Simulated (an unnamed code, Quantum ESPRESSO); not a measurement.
# Rb2Te: band edges in two programs

How far can the band-edge numbers of Rb2Te be trusted? Compute them twice, with different programs.

Main program and level: Quantum ESPRESSO 7.5 and the unnamed code; DFT LDA, scalar-relativistic, plane waves, GBRV ultrasoft pseudopotentials, in the first sound run; inputs show where later runs differ.

**1. The structure**

Symmetry: Fm-3m, No. 225, cubic system. Conventional cell: a = 8.261 Å, b = 8.261 Å, c = 8.261 Å, α = 90.00°, β = 90.00°, γ = 90.00°. Rb has 4 Te at 3.58 Å nearest. Nearest to Te lie 8 Rb at 3.58 Å. Farther neighbours and most contacts between anions are not listed.

Structure file:

```cif
data_structure
_symmetry_space_group_name_H-M 'P 1'
_symmetry_Int_Tables_number 1
_cell_length_a 5.8414
_cell_length_b 5.8414
_cell_length_c 5.8414
_cell_angle_alpha 60.000
_cell_angle_beta 60.000
_cell_angle_gamma 60.000
_cell_volume 140.94
loop_
_atom_site_label
_atom_site_type_symbol
_atom_site_fract_x
_atom_site_fract_y
_atom_site_fract_z
_atom_site_occupancy
Rb1 Rb 0.25000 0.25000 0.25000 1
Rb2 Rb 0.75000 0.75000 0.75000 1
Te3 Te 0.00000 0.00000 0.00000 1
```

**2. Ground state, Quantum ESPRESSO**

The self-consistent density of the unstrained cell, on which its band runs build.

Contents of scf.in:

```
 &control
    calculation='scf',
    prefix='x',
    outdir='./tmp',
    pseudo_dir='./pseudo',
    tprnfor=.true.,
    tstress=.true.,
 /
 &system
    ibrav=0,
    nat=3,
    ntyp=2,
    ecutwfc=40.0,
    ecutrho=240.0,
    occupations='fixed',
    nbnd=14,
 /
 &electrons
    conv_thr=1.0d-12,
    mixing_beta=0.7,
    electron_maxstep=100,
 /
ATOMIC_SPECIES
 Rb     85.4678  Rb.upf
 Te    127.6000  Te.upf
CELL_PARAMETERS angstrom
     0.000000000    4.130512670    4.130512670
     4.130512670    0.000000000    4.130512670
     4.130512670    4.130512670    0.000000000
ATOMIC_POSITIONS crystal
 Rb     0.250000000   0.250000000   0.250000000
 Rb     0.750000000   0.750000000   0.750000000
 Te     0.000000000   0.000000000   0.000000000
K_POINTS automatic
 6 6 6 0 0 0
```

Command:

```
OMP_NUM_THREADS=1 mpirun -n 4 pw.x -nk 4 -in scf.in > scf.out
```

Output:

```text
Program PWSCF v.7.5

     This program is part of the open-source Quantum ESPRESSO suite
     for quantum simulation of materials; please cite
         "P. Giannozzi et al., J. Phys.:Condens. Matter 21 395502 (2009);
         "P. Giannozzi et al., J. Phys.:Condens. Matter 29 465901 (2017);
         "P. Giannozzi et al., J. Chem. Phys. 152 154105 (2020);
     in publications or presentations arising from this work. More details at

     Message from routine setup:
     using ibrav=0 with symmetry is DISCOURAGED, use correct ibrav instead

     G-vector sticks info
     --------------------
     sticks:   dense  smooth     PW     G-vecs:    dense   smooth      PW
     Sum        2017    1345    379                59679    32647    5029

     Using Slab Decomposition

     bravais-lattice index     =            0
     lattice parameter (alat)  =      11.0387  a.u.
     unit-cell volume          =     951.1269 (a.u.)^3
     number of atoms/cell      =            3
     number of atomic types    =            2
     number of electrons       =        24.00
     number of Kohn-Sham states=           14
     kinetic-energy cutoff     =      40.0000  Ry
     charge density cutoff     =     240.0000  Ry
     scf convergence threshold =      1.0E-12
     mixing beta               =       0.7000
     number of iterations used =            8  plain     mixing
     Exchange-correlation= SLA  PZ   NOGX NOGC
                           (   1   1   0   0   0   0   0)

     celldm(1)=  11.038697  celldm(2)=   0.000000  celldm(3)=   0.000000
     celldm(4)=   0.000000  celldm(5)=   0.000000  celldm(6)=   0.000000

     crystal axes: (cart. coord. in units of alat)
               a(1) = (   0.000000   0.707107   0.707107 )
               a(2) = (   0.707107   0.000000   0.707107 )
               a(3) = (   0.707107   0.707107   0.000000 )

     reciprocal axes: (cart. coord. in units 2 pi/alat)
               b(1) = ( -0.707107  0.707107  0.707107 )
               b(2) = (  0.707107 -0.707107  0.707107 )
               b(3) = (  0.707107  0.707107 -0.707107 )

     PseudoPot. # 1 for Rb read from file:
     ./pseudo/Rb.upf
     Pseudo is Ultrasoft + core correction, Zval =  9.0
     Using radial grid of  881 points,  6 beta functions with:
                l(1) =   0
                l(2) =   0
                l(3) =   1
                l(4) =   1
                l(5) =   2
                l(6) =   2
     Q(r) pseudized with  8 coefficients,  rinner =    1.900   1.900   1.900
                                                       1.900   1.900

     PseudoPot. # 2 for Te read from file:
     ./pseudo/Te.upf
     Pseudo is Ultrasoft + core correction, Zval =  6.0
     Using radial grid of  891 points,  5 beta functions with:
                l(1) =   0
                l(2) =   0
                l(3) =   1
                l(4) =   1
                l(5) =   2
     Q(r) pseudized with  6 coefficients,  rinner =    1.800   1.800   1.800
                                                       1.800   1.800

     atomic species   valence    mass     pseudopotential
     Rb                9.00    85.46780     Rb( 1.00)
     Te                6.00   127.60000     Te( 1.00)

     48 Sym. Ops., with inversion, found

   Cartesian axes

     site n.     atom                  positions (alat units)
         1        Rb     tau(   1) = (   0.3535534   0.3535534   0.3535534  )
         2        Rb     tau(   2) = (   1.0606602   1.0606602   1.0606602  )
         3        Te     tau(   3) = (   0.0000000   0.0000000   0.0000000  )

     number of k points=    16
                       cart. coord. in units 2pi/alat
        k(    1) = (   0.0000000   0.0000000   0.0000000), wk =   0.0092593
        k(    2) = (   0.1178511   0.1178511  -0.1178511), wk =   0.0740741
        k(    3) = (   0.2357023   0.2357023  -0.2357023), wk =   0.0740741
        k(    4) = (  -0.3535534  -0.3535534   0.3535534), wk =   0.0370370
        k(    5) = (   0.2357023   0.0000000  -0.0000000), wk =   0.0555556
        k(    6) = (   0.3535534   0.1178511  -0.1178511), wk =   0.2222222
        k(    7) = (  -0.2357023  -0.4714045   0.4714045), wk =   0.2222222
        k(    8) = (  -0.1178511  -0.3535534   0.3535534), wk =   0.2222222
        k(    9) = (   0.0000000  -0.2357023   0.2357023), wk =   0.1111111
        k(   10) = (   0.4714045   0.0000000  -0.0000000), wk =   0.0555556
        k(   11) = (  -0.1178511  -0.5892557   0.5892557), wk =   0.2222222
        k(   12) = (  -0.0000000  -0.4714045   0.4714045), wk =   0.1111111
        k(   13) = (  -0.7071068   0.0000000   0.0000000), wk =   0.0277778
        k(   14) = (  -0.2357023  -0.4714045   0.7071068), wk =   0.2222222
        k(   15) = (  -0.1178511  -0.3535534   0.5892557), wk =   0.2222222
        k(   16) = (  -0.7071068   0.2357023   0.0000000), wk =   0.1111111

     Dense  grid:    59679 G-vectors     FFT dimensions: (  60,  60,  60)

     Smooth grid:    32647 G-vectors     FFT dimensions: (  45,  45,  45)

     Initial potential from superposition of free atoms

     starting charge      22.9911, renormalised to      24.0000

     negative rho (up, down):  1.312E-01 0.000E+00
     Starting wfcs are   24 randomized atomic wfcs

     per-process dynamical memory:    48.2 Mb

     Self-consistent Calculation

     iteration #  1     ecut=    40.00 Ry     beta= 0.70
     Davidson diagonalization with overlap
     ethr =  1.00E-02,  avg # of iterations =  2.2

     negative rho (up, down):  1.236E-01 0.000E+00

     total energy              =    -133.17837704 Ry
     estimated scf accuracy    <       0.32043621 Ry

     iteration #  2     ecut=    40.00 Ry     beta= 0.70
     Davidson diagonalization with overlap
     ethr =  1.34E-03,  avg # of iterations =  2.6

     negative rho (up, down):  1.260E-01 0.000E+00

     total energy              =    -133.27134676 Ry
     estimated scf accuracy    <       0.09488843 Ry

     iteration #  3     ecut=    40.00 Ry     beta= 0.70
     Davidson diagonalization with overlap
     ethr =  3.95E-04,  avg # of iterations =  2.0

     negative rho (up, down):  1.268E-01 0.000E+00

     total energy              =    -133.29151481 Ry
     estimated scf accuracy    <       0.00110218 Ry

     iteration #  4     ecut=    40.00 Ry     beta= 0.70
     Davidson diagonalization with overlap
     ethr =  4.59E-06,  avg # of iterations =  6.3

     negative rho (up, down):  1.265E-01 0.000E+00

     total energy              =    -133.29189721 Ry
     estimated scf accuracy    <       0.00017832 Ry

     iteration #  5     ecut=    40.00 Ry     beta= 0.70
     Davidson diagonalization with overlap
     ethr =  7.43E-07,  avg # of iterations =  2.3

     negative rho (up, down):  1.263E-01 0.000E+00

     total energy              =    -133.29194102 Ry
     estimated scf accuracy    <       0.00000241 Ry

     iteration #  6     ecut=    40.00 Ry     beta= 0.70
     Davidson diagonalization with overlap
     ethr =  1.00E-08,  avg # of iterations =  5.1

     negative rho (up, down):  1.262E-01 0.000E+00

     total energy              =    -133.29194446 Ry
     estimated scf accuracy    <       0.00000012 Ry

     iteration #  7     ecut=    40.00 Ry     beta= 0.70
     Davidson diagonalization with overlap
     ethr =  5.17E-10,  avg # of iterations =  3.6

     negative rho (up, down):  1.261E-01 0.000E+00

     total energy              =    -133.29194447 Ry
     estimated scf accuracy    <       0.00000004 Ry

     iteration #  8     ecut=    40.00 Ry     beta= 0.70
     Davidson diagonalization with overlap
     ethr =  1.57E-10,  avg # of iterations =  2.1

     negative rho (up, down):  1.261E-01 0.000E+00

     total energy              =    -133.29194448 Ry
     estimated scf accuracy    <          3.2E-10 Ry

     iteration #  9     ecut=    40.00 Ry     beta= 0.70
     Davidson diagonalization with overlap
     ethr =  1.34E-12,  avg # of iterations =  4.9

     negative rho (up, down):  1.261E-01 0.000E+00

     total energy              =    -133.29194448 Ry
     estimated scf accuracy    <          3.4E-11 Ry

     iteration # 10     ecut=    40.00 Ry     beta= 0.70
     Davidson diagonalization with overlap
     ethr =  1.42E-13,  avg # of iterations =  2.6

     negative rho (up, down):  1.261E-01 0.000E+00

     total energy              =    -133.29194448 Ry
     estimated scf accuracy    <          6.5E-12 Ry

     iteration # 11     ecut=    40.00 Ry     beta= 0.70
     Davidson diagonalization with overlap
     ethr =  1.00E-13,  avg # of iterations =  2.0

     negative rho (up, down):  1.261E-01 0.000E+00

     total energy              =    -133.29194448 Ry
     estimated scf accuracy    <          1.0E-12 Ry

     iteration # 12     ecut=    40.00 Ry     beta= 0.70
     Davidson diagonalization with overlap
     ethr =  1.00E-13,  avg # of iterations =  1.0

     negative rho (up, down):  1.261E-01 0.000E+00

     End of self-consistent calculation

          k = 0.0000 0.0000 0.0000 (  4015 PWs)   bands (ev):

   -23.5937 -23.5346  -7.8343  -7.8343  -7.8343  -7.5850  -7.5850  -7.5850
    -6.1014   2.3213   2.3213   2.3213   4.4497   6.8348

          k = 0.1179 0.1179-0.1179 (  4047 PWs)   bands (ev):

   -23.5895 -23.5384  -7.8331  -7.8203  -7.8203  -7.6586  -7.6043  -7.6043
    -6.0077   2.1431   2.3666   2.3666   5.0073   6.8993

          k = 0.2357 0.2357-0.2357 (  4068 PWs)   bands (ev):

   -23.5784 -23.5488  -7.8751  -7.7803  -7.7803  -7.7362  -7.6548  -7.6548
    -5.8476   1.9740   2.4599   2.4599   5.9438   7.0976

          k =-0.3536-0.3536 0.3536 (  4092 PWs)   bands (ev):

   -23.5635 -23.5634  -7.9211  -7.7412  -7.7286  -7.7286  -7.7117  -7.7117
    -5.7776   1.9438   2.5080   2.5080   6.4945   6.6906

          k = 0.2357 0.0000-0.0000 (  4056 PWs)   bands (ev):

   -23.5885 -23.5393  -7.8528  -7.8528  -7.7558  -7.7507  -7.5742  -7.5742
    -5.9826   2.0527   2.4037   2.4037   5.1870   6.6981

          k = 0.3536 0.1179-0.1179 (  4051 PWs)   bands (ev):

   -23.5806 -23.5465  -7.9174  -7.8512  -7.8325  -7.6827  -7.5979  -7.5847
    -5.8565   1.9305   2.4453   2.4905   5.9095   6.6511

          k =-0.2357-0.4714 0.4714 (  4050 PWs)   bands (ev):

   -23.5683 -23.5584  -8.0013  -7.8282  -7.8126  -7.6577  -7.6297  -7.6143
    -5.7661   1.9829   2.4024   2.5412   6.1115   6.7989

          k =-0.1179-0.3536 0.3536 (  4063 PWs)   bands (ev):

   -23.5720 -23.5549  -7.9837  -7.8148  -7.7454  -7.7192  -7.6946  -7.5708
    -5.7862   2.0157   2.3857   2.5025   6.1429   6.8258

          k = 0.0000-0.2357 0.2357 (  4059 PWs)   bands (ev):

   -23.5834 -23.5440  -7.8976  -7.7806  -7.7634  -7.7588  -7.6677  -7.5639
    -5.9012   2.0247   2.4128   2.4146   5.6669   6.8914

          k = 0.4714 0.0000-0.0000 (  4056 PWs)   bands (ev):

   -23.5781 -23.5486  -8.0254  -7.8889  -7.8889  -7.5928  -7.5527  -7.5527
    -5.8001   1.7740   2.5643   2.5643   5.7661   7.0579

          k =-0.1179-0.5893 0.5893 (  4072 PWs)   bands (ev):

   -23.5717 -23.5547  -8.1040  -7.8886  -7.8812  -7.5726  -7.5653  -7.5359
    -5.7402   1.8222   2.5104   2.6081   5.6102   6.7854

          k =-0.0000-0.4714 0.4714 (  4087 PWs)   bands (ev):

   -23.5632 -23.5632  -8.0885  -7.8646  -7.8284  -7.6355  -7.6173  -7.5255
    -5.7350   2.0830   2.2575   2.5769   5.7574   6.9348

          k =-0.7071 0.0000 0.0000 (  4088 PWs)   bands (ev):

   -23.5730 -23.5533  -8.1452  -7.9066  -7.9066  -7.5420  -7.5420  -7.5081
    -5.7259   1.7002   2.6417   2.6417   5.4342   6.5069

          k =-0.2357-0.4714 0.7071 (  4072 PWs)   bands (ev):

   -23.5732 -23.5535  -8.0338  -7.8885  -7.8042  -7.6563  -7.6037  -7.5436
    -5.7736   1.9415   2.4046   2.5534   5.8807   7.0768

          k =-0.1179-0.3536 0.5893 (  4066 PWs)   bands (ev):

   -23.5632 -23.5632  -8.0845  -7.9056  -7.7347  -7.7306  -7.5550  -7.5494
    -5.7350   2.0979   2.2274   2.5934   5.7619   7.0925

          k =-0.7071 0.2357 0.0000 (  4086 PWs)   bands (ev):

   -23.5681 -23.5582  -8.1284  -7.9266  -7.8195  -7.6374  -7.5337  -7.5164
    -5.7218   1.9193   2.3850   2.6344   5.5531   6.8355

     highest occupied, lowest unoccupied level (ev):     2.6417    4.4497

!    total energy              =    -133.29194448 Ry
     estimated scf accuracy    <          3.7E-13 Ry

     The total energy is the sum of the following terms:
     one-electron contribution =     -36.93758521 Ry
     hartree contribution      =      24.78210039 Ry
     xc contribution           =     -40.58098506 Ry
     ewald contribution        =     -80.55547460 Ry

     convergence has been achieved in  12 iterations

     negative rho (up, down):  1.261E-01 0.000E+00

     Forces acting on atoms (cartesian axes, Ry/au):

     atom    1 type  1   force =    -0.00000000    0.00000000    0.00000000
     atom    2 type  1   force =     0.00000000   -0.00000000    0.00000000
     atom    3 type  2   force =     0.00000000    0.00000000   -0.00000000

     Total force =     0.000000     Total SCF correction =     0.000000

     Computing stress (Cartesian axis) and pressure

     negative rho (up, down):  1.261E-01 0.000E+00
          total   stress  (Ry/bohr**3)                   (kbar)     P=       -0.00
  -0.00000003  -0.00000000  -0.00000000           -0.00       -0.00       -0.00
   0.00000000  -0.00000003  -0.00000000            0.00       -0.00       -0.00
  -0.00000000  -0.00000000  -0.00000003           -0.00       -0.00       -0.00

     Writing all to output data dir ./tmp/x.save/ :
     XML data file, charge density, pseudopotentials, collected wavefunctions

   JOB DONE.
```

Wall time 9.4 s (4 MPI ranks of Intel Xeon Platinum 8488C (Sapphire Rapids), shared host); peak memory 0.16 GiB.

This step gave:

| Property | Result |
| --- | --- |
| free energy | -1813.5293 eV |
| energy per atom | -604.5098 eV |
| volume per atom | 46.98 Å³ |
| pressure | 0 GPa |
| gap on the ground-state mesh | 1.808 eV |

At this level the gap is 1.81 eV on the k-mesh of the self-consistent run, which can miss the band edges.

(Continued in part 2 of 4.)

[Launcher and loader lines and one remark on files are left out of these logs.]

[Logs are printed without paths, hosts, clocks, repeated set-up lines and the standing remarks that a program may print on its own settings, such as how far it seeks lower states.]

[Hosts, paths, dates, database ids (printed as entryN), source tags and the programs' standing remarks are cut or masked in the printed files.]
